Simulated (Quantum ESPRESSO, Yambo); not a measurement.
# A GW run on AgBr (Bromargyrite) in Yambo, with inputs changed, part 2 of 2

Aim: change inputs of a GW run on AgBr (Bromargyrite) and see what moves.

Yambo 5.3.0; PBE and many-body steps on it, plane waves. Known limits of the many-body steps: not at the basis limit; d shell near the gap, gap tends to lie low; no spin-orbit coupling; coarse k mesh.

So far. Step 2 (Base): The gap on the mesh goes from 0.68 eV to 2.10 eV, a correction of +1.43 eV. Step 3 (Field direction): Against G0W0 in Yambo (4×4×4 mesh, 249 bands, screening to 231.3 eV, Godby-Needs plasmon pole), the gap moves by +0.000 eV.

## (4) More G vectors in the random integration

Level of this step: G0W0 on PBE, plane waves, norm-conserving pseudopotentials (Yambo).

The input, gw7.in:

```
HF_and_locXC
gw0
dyson
ppa
em1d
rim_cut
RandQpts= 1000000
RandGvec= 59 RL
EXXRLvcs= 76 Ry
VXCRLvcs= 304 Ry
Chimod= "HARTREE"
% BndsRnXp
 1 | 249 |
%
NGsBlkXp= 17 Ry
% LongDrXp
 1 | 1 | 1 |
%
% GbndRnge
 1 | 249 |
%
DysSolver= "n"
ExtendOut
PPAPntXp= 27.21138 eV
% QPkrange
 3 | 3 | 17 | 20 |
 1 | 1 | 17 | 20 |
%
QpgFull
```

On the command line:

```sh
> OMP_NUM_THREADS=1 mpirun -n 4 yambo -F gw7.in -J gw7,gw2_W -C gw7 > gw7.log
```

What it wrote:

```text
 Yambo, version 5.3.0

 [02] CORE Variables Setup
 =========================

  [... cell, symmetries and grids as in the set-up ...]

  [02.05] Energies & Occupations
  ==============================

  [X] === General ===
  [X] Electronic Temperature                        :  0.000000  0.000000 [eV K]
  [X] Bosonic    Temperature                        :  0.000000  0.000000 [eV K]
  [X] Finite Temperature mode                       : no
  [X] El. density                                   :  0.74786E+24 [cm-3]
[...]
QP @ state[ 1 ] b range                          :  17  20
   QP @ state[ 2 ] K range                          :  3  3
   QP @ state[ 2 ] b range                          :  17  20
   GF energies kind                                 : Perdew, Burke & Ernzerhof(X)+Perdew, Burke & Ernzerhof(C)
   GF WF`s kind                                     : Perdew, Burke & Ernzerhof(X)+Perdew, Burke & Ernzerhof(C)
   Xs energies kind                                 : Perdew, Burke & Ernzerhof(X)+Perdew, Burke & Ernzerhof(C)
   Xs WF`s kind                                     : Perdew, Burke & Ernzerhof(X)+Perdew, Burke & Ernzerhof(C)

 [11] Game Over & Game summary
```

This step gave:

```
G0W0 gap on the points computed              : 2.127 eV
starting gap on the mesh                     : 0.6765 eV
k of the valence top                         : 0, 0, -0.5
k of the conduction bottom                   : 0, 0, 0
least direct G0W0 gap on the computed points : 4.483 eV
```

Against G0W0 in Yambo (4×4×4 mesh, 249 bands, screening to 231.3 eV, Godby-Needs plasmon pole), the gap moves by +0.022 eV.

## (5) A database that isn't there

gw8.in, as its differences from gw7.in of step 4:

```diff
@@ -7,3 +7,3 @@
 RandQpts= 1000000
-RandGvec= 59 RL
+RandGvec= 1 RL
 EXXRLvcs= 76 Ry
@@ -28,2 +28,2 @@
 %
-QpgFull
+GfnQPdb= "E < ./none/ndb.QP"
```

On the command line:

```sh
> OMP_NUM_THREADS=1 mpirun -n 4 yambo -F gw8.in -J gw8,gw2_W -C gw8 > gw8.log
```

What it wrote:

```text
 Yambo, version 5.3.0

 [02] CORE Variables Setup
 =========================

  [... cell, symmetries and grids as in the set-up ...]

  [02.05] Energies & Occupations
  ==============================

  [X] === General ===
  [X] Electronic Temperature                        :  0.000000  0.000000 [eV K]
  [X] Bosonic    Temperature                        :  0.000000  0.000000 [eV K]
  [X] Finite Temperature mode                       : no
  [X] El. density                                   :  0.74786E+24 [cm-3]
  [X] Fermi Level                                   :  9.392987 [eV]

  [X] === Gaps and Widths ===
  [X] Conduction Band Min                           :  0.676466 [eV]
  [X] Valence Band Max                              :  0.000000 [eV]
  [X] Filled Bands                                  :  18
  [X] Empty Bands                                   :    19   585
  [X] Direct Gap                                    :  2.544364 [eV]
  [X] Direct Gap localized at k                     :  1
  [X] Indirect Gap                                  :  0.676466 [eV]
  [X] Indirect Gap between kpts                     :  3  1
  [X] Last valence band width                       :  2.238986 [eV]
  [X] 1st conduction band width                     :  4.251732 [eV]

 [03] Transferred momenta grid and indexing
 ==========================================

 IBZ Q-points                                      :   8
 BZ  Q-points                                      :   64

 K/Q-points units:
 rlu = crystal or reduced units; cc = cartesian coordinates; iku = interal k-units

 Q [1]          [rlu]:  0.000000  0.000000  0.000000
 Q [2]          [rlu]:  0.87369E-17  0.87369E-17  0.25000
 Q [3]          [rlu]: -0.17474E-16 -0.17474E-16 -0.50000
[...]
Q [7]          [rlu]:  0.55646E-16 -0.50000     -0.50000
 Q [8]          [rlu]:  0.250000 -0.500000 -0.250000

 [04] Coloumb potential Random Integration (RIM)
 ===============================================

 Summary of Coulomb integrals for non-metallic bands |Q|[au] RIM/Bare

 Q [1] 0.100000E-4 0.995988 * Q [2] 0.249326 1.066027
 Q [4] 0.287897 1.065367 * Q [6] 0.407147 1.027704
 Q [5] 0.477423 1.020621 * Q [3] 0.498652 1.018189
 Q [7] 0.575793 1.014680 * Q [8] 0.643756 1.011664

 [05] External/Internal QP corrections
 =====================================

 [06] Dipoles
 ============

  [06.01] Setup: observables and procedures
  =========================================

 [07] Dynamic Dielectric Matrix (PPA)
 ====================================

   Sc/G bands                                       :    1  249
   Sc/G damping                                     :  0.100000 ev
   Sc bands terminator                              : no
   Sx RL components                                 :   3719

   QP @ state[ 1 ] K range                          :  1  1
   QP @ state[ 1 ] b range                          :  17  20
   QP @ state[ 2 ] K range                          :  3  3
   QP @ state[ 2 ] b range                          :  17  20
   GF energies kind                                 : Perdew, Burke & Ernzerhof(X)+Perdew, Burke & Ernzerhof(C)
   GF WF`s kind                                     : Perdew, Burke & Ernzerhof(X)+Perdew, Burke & Ernzerhof(C)
   Xs energies kind                                 : Perdew, Burke & Ernzerhof(X)+Perdew, Burke & Ernzerhof(C)
   Xs WF`s kind                                     : Perdew, Burke & Ernzerhof(X)+Perdew, Burke & Ernzerhof(C)

 [12] Game Over & Game summary
```

The run ended normally, though the input holds a fault or crude settings.

The fault put into this input: a database that isn't there. It printed a gap of 2.10 eV, the value of the sound run: the program fell back on what its files hold, so an unchanged gap is no proof of convergence.

## (6) Side by side

| run | mesh | bands | screening cutoff (eV) | DFT gap (eV) | gap on the mesh (eV) | direct (eV) |
| --- | --- | --- | --- | --- | --- | --- |
| base | 4×4×4 | 249 | 231.3 | 0.676 | 2.105 | 4.469 |
| field direction | 4×4×4 | 249 | 231.3 | 0.676 | 2.105 | 4.468 |
| more G vectors in the random integration | 4×4×4 | 249 | 231.3 | 0.676 | 2.127 | 4.483 |

## (7) Results

```json
{
 "base": "2.105 eV",
 "field direction": "2.105 eV",
 "more G vectors in the random integration": "2.127 eV",
 "known limits": "not at the basis limit; d shell near the gap, gap tends to lie low; no spin-orbit coupling; coarse k mesh"
}
```

Field direction: no change against base (keys changed: LongDrXp). More G vectors in the random integration: +0.022 eV against base (keys changed: RandGvec and QpgFull; the shift is their joint effect). Bands and cutoff are finite, so the gap is not at the basis limit. The miss can reach some tenths of an eV and take either sign; the mesh is an error of its own. In the G0W0 runs levels were corrected at 2 k points alone, so a gap called «on the mesh» is the least over those, and an edge elsewhere would be missed. The 4×4×4 mesh is coarse for this cell, which bears on the long-range parts of exchange and screening. A d shell, filled or nearly so, lies near the gap. One-shot GW converges very slowly in bands there, not always from below, and on a semilocal start the gap tends to come out low; starts rich in exact exchange can overshoot instead. The many-body steps are scalar-relativistic: spin-orbit coupling is not in them.

[Paths, hosts, dates, memory and timing lines, banners, echoed tables and standing remarks are left out of the program output.]

[Logs are printed without paths, hosts, clocks, repeated set-up lines and the standing remarks that a program may print on its own settings, such as how far it seeks lower states.]

[Runs of the session that timed out or met a known fault of the program may be left out.]

[Hosts, paths, dates, database ids (printed as entryN), source tags and the programs' standing remarks are cut or masked in the printed files.]

[This study's Quantum ESPRESSO runs used version 7.5.]
